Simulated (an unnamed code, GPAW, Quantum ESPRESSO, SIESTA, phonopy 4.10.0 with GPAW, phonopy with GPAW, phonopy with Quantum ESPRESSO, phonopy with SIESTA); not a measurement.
# Si: heat capacity C_V against temperature, fitted and tested on a withheld row

The database entry behind the starting cell differs from later determinations by our own check (about 0.1 % short), so it need not match the best structure at ambient conditions.

System: Si, 2 Si in the cell, space group Fd-3m. Cell as run: a = 3.823, b = 3.823, c = 3.823 Å, angles 60.0, 60.0, 60.0°, 2 atoms.

Method: DFT LDA, scalar-relativistic, plane waves, GPAW PAW setups (phonopy 4.10.0 with GPAW 26.7.0). Settings shared by all rows: cutoff 500 eV, smearing width 0.01 eV, 5×5×5 k-mesh, own relaxed cell on, 2×2×2 supercell, displacement 0.01 Å, n displaced cells 1. These are harmonic frequencies at zero temperature: anharmonic shifts and linewidths and thermal expansion are left out. The q mesh stands for a supercell only 7.6 Å across, so branches between the solved wavevectors are rough.

Harmonic thermodynamic functions per atom, summed by phonopy over a mesh off the zone centre; melting is ignored.

Computed values, one withheld:

```csv
temperature (K),heat capacity C_V (J/mol-atom/K)
0,0.00
50,3.26
100,7.94
200,15.67
300,19.78
400,21.77
500,?
600,23.43
700,23.82
800,24.07
900,24.25
1000,24.38
```

What heat capacity C_V should the row at temperature = 500 K hold? Fit a suitable law to the other rows.

**Law.** At high temperature the harmonic heat capacity approaches 3R as C_V = 3R (1 − Θ²/20T² + b/T⁴), a parabola in 1/T², with Θ the second-moment Debye temperature. Only rows above 0.85 × 3R are used. In symbols, C_V = c0 + c1 w + c2 w², w = 10⁴/T², with heat capacity C_V in J/mol-atom/K.

**Fit.** Least squares on 6 rows gives c0 = 24.9415, c1 = -57.2532 and c2 = 104.141.

```csv
temperature (K),w,computed,fit,computed − fit
400,0.0625,21.77,21.770,0.000
600,0.027778,23.43,23.431,-0.001
700,0.020408,23.82,23.816,0.004
800,0.015625,24.07,24.072,-0.002
900,0.012346,24.25,24.251,-0.001
1000,0.01,24.38,24.379,0.001
```

The intercept, 24.94, stands against 3R = 24.94 J/(mol K). From the linear term, Θ = √(−20 × 10⁴ c1 / c0) = 678 K.

**Prediction.** At temperature = 500 K, w = 0.04, so the law predicts 22.818 J/mol-atom/K. The computed value is 22.82 J/mol-atom/K, within one unit of its last digit of the prediction. The row lies between fitted rows, so this is an interpolation. The miss is of the size of the rounding of the printed values.

Cost of the run (GPAW, forces on displaced supercells, LDA, Si, 2 atoms in the unit cell, k-mesh 5×5×5, supercell 2×2×2): 85 s of wall time on 4 MPI ranks of Arm Neoverse V2, shared host.

[Host names and launcher messages were left out of these logs when they were recorded.]

[Logs are printed without paths, hosts, clocks, repeated set-up lines and the standing remarks that a program may print on its own settings, such as how far it seeks lower states.]

[Hosts, paths, dates, database ids (printed as entryN), source tags and the programs' standing remarks are cut or masked in the printed files.]

[This study's Quantum ESPRESSO runs used version 7.5.]
